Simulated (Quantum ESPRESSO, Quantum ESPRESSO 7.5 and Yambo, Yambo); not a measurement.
# Excitons of AlP (F-43m) on ever denser meshes

Aim: the absorption spectrum of AlP (F-43m) with electron-hole interaction, and what each part of the kernel does.

Method: PBE and many-body steps on it, plane waves, in Quantum ESPRESSO 7.5 and Yambo 5.3.0.

This is a report of a sequence of runs, with most program output left out.

## (1) The structure

The structure is cubic, space group F-43m (No. 216). The conventional cell has a = 5.473 Å, b = 5.473 Å, c = 5.473 Å, α = 90.00°, β = 90.00°, γ = 90.00°. Nearest to Al lie 4 P at 2.37 Å. Nearest to P lie 4 Al at 2.37 Å. Farther neighbours are not listed.

Structure file:

```cif
data_structure
_symmetry_space_group_name_H-M 'P 1'
_symmetry_Int_Tables_number 1
_cell_length_a 3.8700
_cell_length_b 3.8700
_cell_length_c 3.8700
_cell_angle_alpha 60.000
_cell_angle_beta 60.000
_cell_angle_gamma 60.000
_cell_volume 40.98
loop_
_atom_site_label
_atom_site_type_symbol
_atom_site_fract_x
_atom_site_fract_y
_atom_site_fract_z
_atom_site_occupancy
Al1 Al 0.00000 0.00000 0.00000 1
P2 P 0.75000 0.75000 0.75000 1
```

The cell and positions are those that the Materials Project relaxed with its own functionals (PBE, PBE+U or r2SCAN), kept fixed.

## (2) Empty states on the mesh, 4×4×4 mesh, 97 bands

This step: Quantum ESPRESSO 7.5; DFT, PBE, plane waves, norm-conserving pseudopotentials.

The sums over transitions need many empty states on a uniform mesh; this step solves for them.

Input file pw.in:

```
&control
  calculation = 'nscf'
  prefix = 'x'
  outdir = 'o'
  pseudo_dir = 'pseudo'
/
&system
  ibrav = 0
  nat = 2
  ntyp = 2
  ecutwfc = 36.0
  nbnd = 97
  force_symmorphic = .true.
/
&electrons
  conv_thr = 1e-9
  electron_maxstep = 80
  diago_full_acc = .true.
  diago_thr_init = 5e-6
/
ATOMIC_SPECIES
  Al 26.982 Al.upf
  P 30.974 P.upf
CELL_PARAMETERS angstrom
  -0.0000000000 2.7364837130 2.7364837130
  2.7364837130 -0.0000000000 2.7364837130
  2.7364837130 2.7364837130 -0.0000000000
ATOMIC_POSITIONS crystal
  Al 0.0000000000 0.0000000000 0.0000000000
  P 0.7500000000 0.7500000000 0.7500000000
K_POINTS automatic
  4 4 4 0 0 0
```

The run is started by

```sh
$ OMP_NUM_THREADS=1 mpirun -n 8 pw.x -nk 4 -in pw.in > pw.out
```

Wall time 1.7 s (8 MPI ranks of AMD EPYC 7B13 (Zen 3), shared host); peak memory 0.05 GiB; 12 s of CPU time.

This step gave:

```
gap                                                           : 1.587 eV
k of the valence top                                          : 0, 0, 0
k of the conduction bottom                                    : 0, -0.5, -0.5
least direct gap                                              : 3.223 eV
k points computed                                             : 8
lowest point of the top converged band, above the valence top : 88.9181 eV
```

On this mesh the gap is 1.587 eV.

The density comes from a self-consistent run that is not shown.

## (3) Conversion and set-up

This step: Yambo 5.3.0; conversion and set-up on PBE, plane waves, norm-conserving pseudopotentials.

The states are converted to the many-body program's format and the q mesh is built.

The run is started by

```sh
$ (cd o/x.save; p2y > p2y.log; mv SAVE ../..); yambo > setup.log
```

## (4) Screening and self-energy, 4×4×4 mesh, 97 bands, screening to 163.3 eV

G0W0 replaces the xc potential by the self-energy, built once from these orbitals. Only a window of levels is corrected, while the sums run over the empty bands that the input names.

This step: G0W0 on PBE, plane waves, norm-conserving pseudopotentials.

Input file gw1.in:

```
HF_and_locXC
gw0
dyson
ppa
em1d
rim_cut
RandQpts= 1000000
RandGvec= 1 RL
EXXRLvcs= 36 Ry
VXCRLvcs= 144 Ry
Chimod= "HARTREE"
% BndsRnXp
 1 | 97 |
%
NGsBlkXp= 12 Ry
% LongDrXp
 1 | 1 | 1 |
%
% GbndRnge
 1 | 97 |
%
DysSolver= "n"
ExtendOut
PPAPntXp= 27.21138 eV
% QPkrange
 1 | 1 | 3 | 6 |
 7 | 7 | 3 | 6 |
%
```

The run is started by

```sh
$ OMP_NUM_THREADS=1 mpirun -n 8 yambo -F gw1.in -J gw1 -C gw1 > gw1.log
```

This step gave:

```
G0W0 gap on the points computed              : 2.373 eV
starting gap on the mesh                     : 1.587 eV
k of the valence top                         : 0, 0, 0
k of the conduction bottom                   : 0, -0.5, -0.5
least direct G0W0 gap on the computed points : 4.135 eV
```

The gap on the mesh goes from 1.59 eV to 2.37 eV, a correction of +0.79 eV.

The gap opens by 0.785 eV; the next steps shift the empty bands rigidly by 0.912 eV, the correction at the start's least direct gap.

## (5) Empty states on the mesh, 4×4×4 mesh, 13 bands

This step: Quantum ESPRESSO 7.5; DFT, PBE, plane waves, norm-conserving pseudopotentials.

pw.in: that of step 2 with these lines changed.

```diff
@@ -11,3 +11,3 @@
   ecutwfc = 36.0
-  nbnd = 97
+  nbnd = 13
   force_symmorphic = .true.
```

The run is started by

```sh
$ OMP_NUM_THREADS=1 mpirun -n 8 pw.x -nk 4 -in pw.in > pw.out
```

Run time: 0.99 s. Hardware: 8 MPI ranks; peak memory 0.05 GiB; 6.2 s of CPU time.

Numbers from this step:

* gap: 1.587 eV
* k of the valence top: 0, 0, 0
* k of the conduction bottom: 0, -0.5, -0.5
* least direct gap: 3.223 eV
* k points computed: 8
* lowest point of the top converged band, above the valence top: 12.24 eV

On this mesh the gap is 1.587 eV.

## (6) Conversion and set-up

This step: Yambo 5.3.0; conversion and set-up on PBE, plane waves, norm-conserving pseudopotentials.

The run is started by

```sh
$ (cd o/x.save; p2y > p2y.log; mv SAVE ../..); yambo > setup.log
```

## (7) Excitons

Optical absorption needs the electron-hole interaction, solved here in a basis of vertical transitions on the mesh.

This step: Bethe-Salpeter equation on PBE with a scissors shift, plane waves, norm-conserving pseudopotentials.

Input file bse3.in:

```
optics
bss
bse
em1s
dipoles
rim_cut
RandQpts= 1000000
RandGvec= 1 RL
Chimod= "HARTREE"
BSKmod= "SEX"
BSEmod= "resonant"
BSSmod= "d"
BSENGexx= 20 Ry
BSENGBlk= 4 Ry
% BSEQptR
 1 | 1 |
%
% BSEBands
 2 | 8 |
%
% BEnRange
 0 | 6 | eV
%
% BDmRange
 0.1 | 0.1 | eV
%
BEnSteps= 121
% BLongDir
 1 | 0 | 0 |
%
% BndsRnXs
 1 | 13 |
%
NGsBlkXs= 4 Ry
% LongDrXs
 1 | 1 | 1 |
%
% KfnQP_E
 0.912 | 1.0 | 1.0 |
%
WRbsWF
FFTGvecs= 30 Ry
```

The run is started by

```sh
$ OMP_NUM_THREADS=1 mpirun -n 8 yambo -F bse3.in -J bse3 -C bse3 > bse3.log
```

This step gave:

| Quantity | Value |
| --- | --- |
| transitions in the window | 768 |
| direct gap of the transition levels | 4.135 eV |
| lowest state | 3.860 eV |
| first strong exciton (over a fiftieth of the strongest listed) | 3.860 eV |
| binding of the lowest state below the direct gap | 0.2752 eV |
| Coulomb term of one mesh cell | 0.2772 eV |

The binding is 0.99 times the screened Coulomb term of one mesh cell (0.28 eV), so it is not shown settled.

The lowest state lies at 3.860 eV, 0.275 eV under the direct gap.

Lines within 3 meV are set at the lowest of them, and the highest group, which the list may cut short, is left out. Exciton lines, with heights relative to the strongest:

```csv
position (eV),lines merged,"strength, relative"
3.860,3,80
4.130,3,100
4.170,3,0.1
4.190,2,0.0
4.324,3,0.0
4.353,3,19
4.406,6,10
```

The ε₂ has structure finer than the step of the table below, so its rows give means over 0.2 eV, whole bins alone (the curve runs from 0 to 6 eV). Peaks (eV: height): BSE 3.85: 58.7, 4.15: 71.6, 4.85: 36.2; no electron-hole interaction 4.65: 47.5, 5.25: 65.2.

Field along x; broadening 0.1 eV; transition window only. Limits: finite bands, cutoff and mesh; coarse k mesh; exciton not shown settled in the k mesh. The ε₂ by photon energy; means over each step:

```csv
photon energy (eV),BSE,no electron-hole interaction
0.2,0.128,0.0930
0.4,0.141,0.101
0.6,0.156,0.110
0.8,0.175,0.121
1.0,0.197,0.133
1.2,0.223,0.147
1.4,0.255,0.164
1.6,0.295,0.184
1.8,0.346,0.208
2.0,0.411,0.237
2.2,0.499,0.272
2.4,0.618,0.318
2.6,0.790,0.376
2.8,1.05,0.453
3.0,1.48,0.560
3.2,2.28,0.714
3.4,4.10,0.953
3.6,10.3,1.37
3.8,41.7,2.30
4.0,50.8,5.89
4.2,53.8,11.3
4.4,26.7,24.2
4.6,15.1,42.0
4.8,31.4,21.6
5.0,28.7,25.8
5.2,14.7,52.3
5.4,8.37,44.2
5.6,3.42,26.7
5.8,3.33,7.79
```

## (8) Triplet (no exchange term)

bse4.in, as its differences from bse3.in of step 7:

```diff
@@ -12,3 +12,3 @@
 BSSmod= "d"
-BSENGexx= 20 Ry
+BSENGexx= 1 RL
 BSENGBlk= 4 Ry
```

The run is started by

```sh
$ OMP_NUM_THREADS=1 mpirun -n 8 yambo -F bse4.in -J bse4,bse3_W -C bse4 > bse4.log
```

The lowest triplet lies at 3.797 eV; without spin-orbit coupling triplets are dark, so no spectrum is read.

## (9) Empty states on the mesh, 6×6×6 mesh, 13 bands

This step: Quantum ESPRESSO 7.5; DFT, PBE, plane waves, norm-conserving pseudopotentials.

pw.in: that of step 5 with these lines changed.

```diff
@@ -31,2 +31,2 @@
 K_POINTS automatic
-  4 4 4 0 0 0
+  6 6 6 0 0 0
```

The run is started by

```sh
$ OMP_NUM_THREADS=1 mpirun -n 8 pw.x -nk 4 -in pw.in > pw.out
```

Elapsed: 1.1 s, on 8 MPI ranks; peak memory 0.05 GiB; 7.3 s of CPU time.

This step gave:

```yaml
gap: 1.587 eV
k_of_the_valence_top: 0, 0, 0
k_of_the_conduction_bottom: 0, -0.5, -0.5
least_direct_gap: 3.223 eV
k_points_computed: 16
lowest_point_of_the_top_converged_band_above_the_valence_top: 12.24 eV
```

On this mesh the gap is 1.587 eV.

## (10) Conversion and set-up

This step: Yambo 5.3.0; conversion and set-up on PBE, plane waves, norm-conserving pseudopotentials.

The run is started by

```sh
$ (cd o/x.save; p2y > p2y.log; mv SAVE ../..); yambo > setup.log
```

## (11) k mesh (6×6×6)

This step: Bethe-Salpeter equation on PBE with a scissors shift, plane waves, norm-conserving pseudopotentials.

bse6.in, as its differences from bse4.in of step 8:

```diff
@@ -12,3 +12,3 @@
 BSSmod= "d"
-BSENGexx= 1 RL
+BSENGexx= 20 Ry
 BSENGBlk= 4 Ry
```

The run is started by

```sh
$ OMP_NUM_THREADS=1 mpirun -n 8 yambo -F bse6.in -J bse6 -C bse6 > bse6.log
```

Numbers from this step:

| Item | Value |
| --- | --- |
| transitions in the window | 2592 |
| direct gap of the transition levels | 4.135 eV |
| lowest state | 3.917 eV |
| first strong exciton (over a fiftieth of the strongest listed) | 3.917 eV |
| binding of the lowest state below the direct gap | 0.2176 eV |
| Coulomb term of one mesh cell | 0.2380 eV |

The binding is 0.91 times the screened Coulomb term of one mesh cell (0.24 eV), so it is not shown settled.

The lowest state lies at 3.917 eV, 0.218 eV under the direct gap.

## (12) Triplet (no exchange term)

bse7.in, as its differences from bse6.in of step 11:

```diff
@@ -12,3 +12,3 @@
 BSSmod= "d"
-BSENGexx= 20 Ry
+BSENGexx= 1 RL
 BSENGBlk= 4 Ry
```

The run is started by

```sh
$ OMP_NUM_THREADS=1 mpirun -n 8 yambo -F bse7.in -J bse7,bse6_W -C bse7 > bse7.log
```

The lowest triplet lies at 3.900 eV; without spin-orbit coupling triplets are dark, so no spectrum is read.

## (13) Empty states on the mesh, 8×8×8 mesh, 13 bands

This step: Quantum ESPRESSO 7.5; DFT, PBE, plane waves, norm-conserving pseudopotentials.

pw.in: that of step 9 with these lines changed.

```diff
@@ -31,2 +31,2 @@
 K_POINTS automatic
-  6 6 6 0 0 0
+  8 8 8 0 0 0
```

The run is started by

```sh
$ OMP_NUM_THREADS=1 mpirun -n 8 pw.x -nk 4 -in pw.in > pw.out
```

Run time: 1.3 s. Hardware: 8 MPI ranks; peak memory 0.05 GiB.

This step gave:

```yaml
gap: 1.587 eV
k_of_the_valence_top: 0, 0, 0
k_of_the_conduction_bottom: 0, -0.5, -0.5
least_direct_gap: 3.223 eV
k_points_computed: 29
lowest_point_of_the_top_converged_band_above_the_valence_top: 12.24 eV
```

On this mesh the gap is 1.587 eV.

## (14) Conversion and set-up

This step: Yambo 5.3.0; conversion and set-up on PBE, plane waves, norm-conserving pseudopotentials.

The run is started by

```sh
$ (cd o/x.save; p2y > p2y.log; mv SAVE ../..); yambo > setup.log
```

## (15) k mesh (8×8×8)

This step: Bethe-Salpeter equation on PBE with a scissors shift, plane waves, norm-conserving pseudopotentials.

bse9.in, as its differences from bse7.in of step 12:

```diff
@@ -12,3 +12,3 @@
 BSSmod= "d"
-BSENGexx= 1 RL
+BSENGexx= 20 Ry
 BSENGBlk= 4 Ry
@@ -18,3 +18,3 @@
 % BSEBands
- 2 | 8 |
+ 2 | 6 |
 %
```

The run is started by

```sh
$ OMP_NUM_THREADS=1 mpirun -n 8 yambo -F bse9.in -J bse9 -C bse9 > bse9.log
```

Numbers from this step:

* transitions in the window: 3072
* direct gap of the transition levels: 4.135 eV
* lowest state: 3.962 eV
* first strong exciton (over a fiftieth of the strongest listed): 3.962 eV
* binding of the lowest state below the direct gap: 0.1727 eV
* Coulomb term of one mesh cell: 0.1924 eV

The binding is 0.90 times the screened Coulomb term of one mesh cell (0.19 eV), so it is not shown settled.

The lowest state lies at 3.962 eV, 0.173 eV under the direct gap.

The window of bands is narrower than in the first exciton run, so this row is not like for like with it.

The program warns that the window of bands cuts a degenerate level, which breaks the symmetry of states and spectrum.

## (16) Triplet (no exchange term)

bse10.in, as its differences from bse9.in of step 15:

```diff
@@ -12,3 +12,3 @@
 BSSmod= "d"
-BSENGexx= 20 Ry
+BSENGexx= 1 RL
 BSENGBlk= 4 Ry
```

The run is started by

```sh
$ OMP_NUM_THREADS=1 mpirun -n 8 yambo -F bse10.in -J bse10,bse9_W -C bse10 > bse10.log
```

The lowest triplet lies at 3.956 eV; without spin-orbit coupling triplets are dark, so no spectrum is read.

The program warns that the window of bands cuts a degenerate level, which breaks the symmetry of states and spectrum.

## (17) Empty states on the mesh, 10×10×10 mesh, 13 bands

This step: Quantum ESPRESSO 7.5; DFT, PBE, plane waves, norm-conserving pseudopotentials.

pw.in: that of step 13 with these lines changed.

```diff
@@ -31,2 +31,2 @@
 K_POINTS automatic
-  8 8 8 0 0 0
+  10 10 10 0 0 0
```

The run is started by

```sh
$ OMP_NUM_THREADS=1 mpirun -n 8 pw.x -nk 4 -in pw.in > pw.out
```

Run time: 1.5 s. Hardware: 8 MPI ranks; peak memory 0.05 GiB.

Numbers from this step:

- gap: 1.587 eV
- k of the valence top: 0, 0, 0
- k of the conduction bottom: 0, -0.5, -0.5
- least direct gap: 3.223 eV
- k points computed: 47
- lowest point of the top converged band, above the valence top: 12.24 eV

On this mesh the gap is 1.587 eV.

## (18) Conversion and set-up

This step: Yambo 5.3.0; conversion and set-up on PBE, plane waves, norm-conserving pseudopotentials.

The run is started by

```sh
$ (cd o/x.save; p2y > p2y.log; mv SAVE ../..); yambo > setup.log
```

## (19) k mesh (10×10×10)

This step: Bethe-Salpeter equation on PBE with a scissors shift, plane waves, norm-conserving pseudopotentials.

bse12.in, as its differences from bse10.in of step 16:

```diff
@@ -12,3 +12,3 @@
 BSSmod= "d"
-BSENGexx= 1 RL
+BSENGexx= 20 Ry
 BSENGBlk= 4 Ry
@@ -18,3 +18,3 @@
 % BSEBands
- 2 | 6 |
+ 3 | 6 |
 %
```

The run is started by

```sh
$ OMP_NUM_THREADS=1 mpirun -n 8 yambo -F bse12.in -J bse12 -C bse12 > bse12.log
```

Numbers from this step:

```
transitions in the window                                      : 4000
direct gap of the transition levels                            : 4.135 eV
lowest state                                                   : 3.995 eV
first strong exciton (over a fiftieth of the strongest listed) : 3.995 eV
binding of the lowest state below the direct gap               : 0.1403 eV
Coulomb term of one mesh cell                                  : 0.1570 eV
```

The binding is 0.89 times the screened Coulomb term of one mesh cell (0.16 eV), so it is not shown settled.

The lowest state lies at 3.995 eV, 0.140 eV under the direct gap.

The window of bands is narrower than in the first exciton run, so this row is not like for like with it.

The program warns that the window of bands cuts a degenerate level, which breaks the symmetry of states and spectrum.

## (20) Triplet (no exchange term)

bse13.in, as its differences from bse12.in of step 19:

```diff
@@ -12,3 +12,3 @@
 BSSmod= "d"
-BSENGexx= 20 Ry
+BSENGexx= 1 RL
 BSENGBlk= 4 Ry
```

The run is started by

```sh
$ OMP_NUM_THREADS=1 mpirun -n 8 yambo -F bse13.in -J bse13,bse12_W -C bse13 > bse13.log
```

The lowest triplet lies at 3.991 eV; without spin-orbit coupling triplets are dark, so no spectrum is read.

The program warns that the window of bands cuts a degenerate level, which breaks the symmetry of states and spectrum.

## (21) Empty states on the mesh, 12×12×12 mesh, 13 bands

This step: Quantum ESPRESSO 7.5; DFT, PBE, plane waves, norm-conserving pseudopotentials.

pw.in: that of step 17 with these lines changed.

```diff
@@ -31,2 +31,2 @@
 K_POINTS automatic
-  10 10 10 0 0 0
+  12 12 12 0 0 0
```

The run is started by

```sh
$ OMP_NUM_THREADS=1 mpirun -n 8 pw.x -nk 4 -in pw.in > pw.out
```

Elapsed: 1.9 s, on 8 MPI ranks; peak memory 0.05 GiB; 13 s of CPU time.

Numbers from this step:

| Item | Value |
| --- | --- |
| gap | 1.587 eV |
| k of the valence top | 0, 0, 0 |
| k of the conduction bottom | 0, -0.5, -0.5 |
| least direct gap | 3.223 eV |
| k points computed | 72 |
| lowest point of the top converged band, above the valence top | 12.24 eV |

On this mesh the gap is 1.587 eV.

## (22) Conversion and set-up

This step: Yambo 5.3.0; conversion and set-up on PBE, plane waves, norm-conserving pseudopotentials.

The run is started by

```sh
$ (cd o/x.save; p2y > p2y.log; mv SAVE ../..); yambo > setup.log
```

## (23) k mesh (12×12×12)

This step: Bethe-Salpeter equation on PBE with a scissors shift, plane waves, norm-conserving pseudopotentials.

bse15.in, as its differences from bse13.in of step 20:

```diff
@@ -12,3 +12,3 @@
 BSSmod= "d"
-BSENGexx= 1 RL
+BSENGexx= 20 Ry
 BSENGBlk= 4 Ry
```

The run is started by

```sh
$ OMP_NUM_THREADS=1 mpirun -n 8 yambo -F bse15.in -J bse15 -C bse15 > bse15.log
```

This step gave:

```
transitions in the window                                      : 6912
direct gap of the transition levels                            : 4.135 eV
lowest state                                                   : 4.017 eV
first strong exciton (over a fiftieth of the strongest listed) : 4.017 eV
binding of the lowest state below the direct gap               : 0.1178 eV
Coulomb term of one mesh cell                                  : 0.1315 eV
```

The binding is 0.90 times the screened Coulomb term of one mesh cell (0.13 eV), so it is not shown settled.

The lowest state lies at 4.017 eV, 0.118 eV under the direct gap.

Field along x; broadening 0.1 eV; transition window only. Limits: finite bands, cutoff and mesh; exciton not shown settled in the k mesh. ε₂ against photon energy; read off at these points:

```csv
photon energy (eV),BSE,no electron-hole interaction
0.00,0.0627,0.0486
0.20,0.0682,0.0523
0.40,0.0745,0.0565
0.60,0.0818,0.0612
0.80,0.0901,0.0666
1.00,0.0999,0.0727
1.20,0.111,0.0797
1.40,0.125,0.0878
1.60,0.141,0.0972
1.80,0.161,0.108
2.00,0.186,0.121
2.20,0.216,0.137
2.40,0.256,0.157
2.60,0.308,0.180
2.80,0.378,0.211
3.00,0.477,0.249
3.20,0.624,0.301
3.40,0.858,0.373
3.60,1.28,0.479
3.80,2.20,0.650
4.00,5.19,0.996
4.20,15.2,1.72
4.40,31.6,4.25
4.60,34.0,8.28
4.65,36.8,8.67
4.80,27.4,12.4
5.00,22.6,19.9
5.20,16.8,24.0
5.35,12.7,28.7
5.40,11.5,28.5
5.60,9.06,25.3
5.80,7.74,19.4
6.00,6.80,15.3
```

The window of bands is narrower than in the first exciton run, so this row is not like for like with it.

The program warns that the window of bands cuts a degenerate level, which breaks the symmetry of states and spectrum.

[end of part 1 of 2]

[Paths, hosts, dates, memory and timing lines, banners, echoed tables and standing remarks are left out of the program output.]

[Logs are printed without paths, hosts, clocks, repeated set-up lines and the standing remarks that a program may print on its own settings, such as how far it seeks lower states.]

[Runs of the session that timed out or met a known fault of the program may be left out.]

[Hosts, paths, dates, database ids (printed as entryN), source tags and the programs' standing remarks are cut or masked in the printed files.]
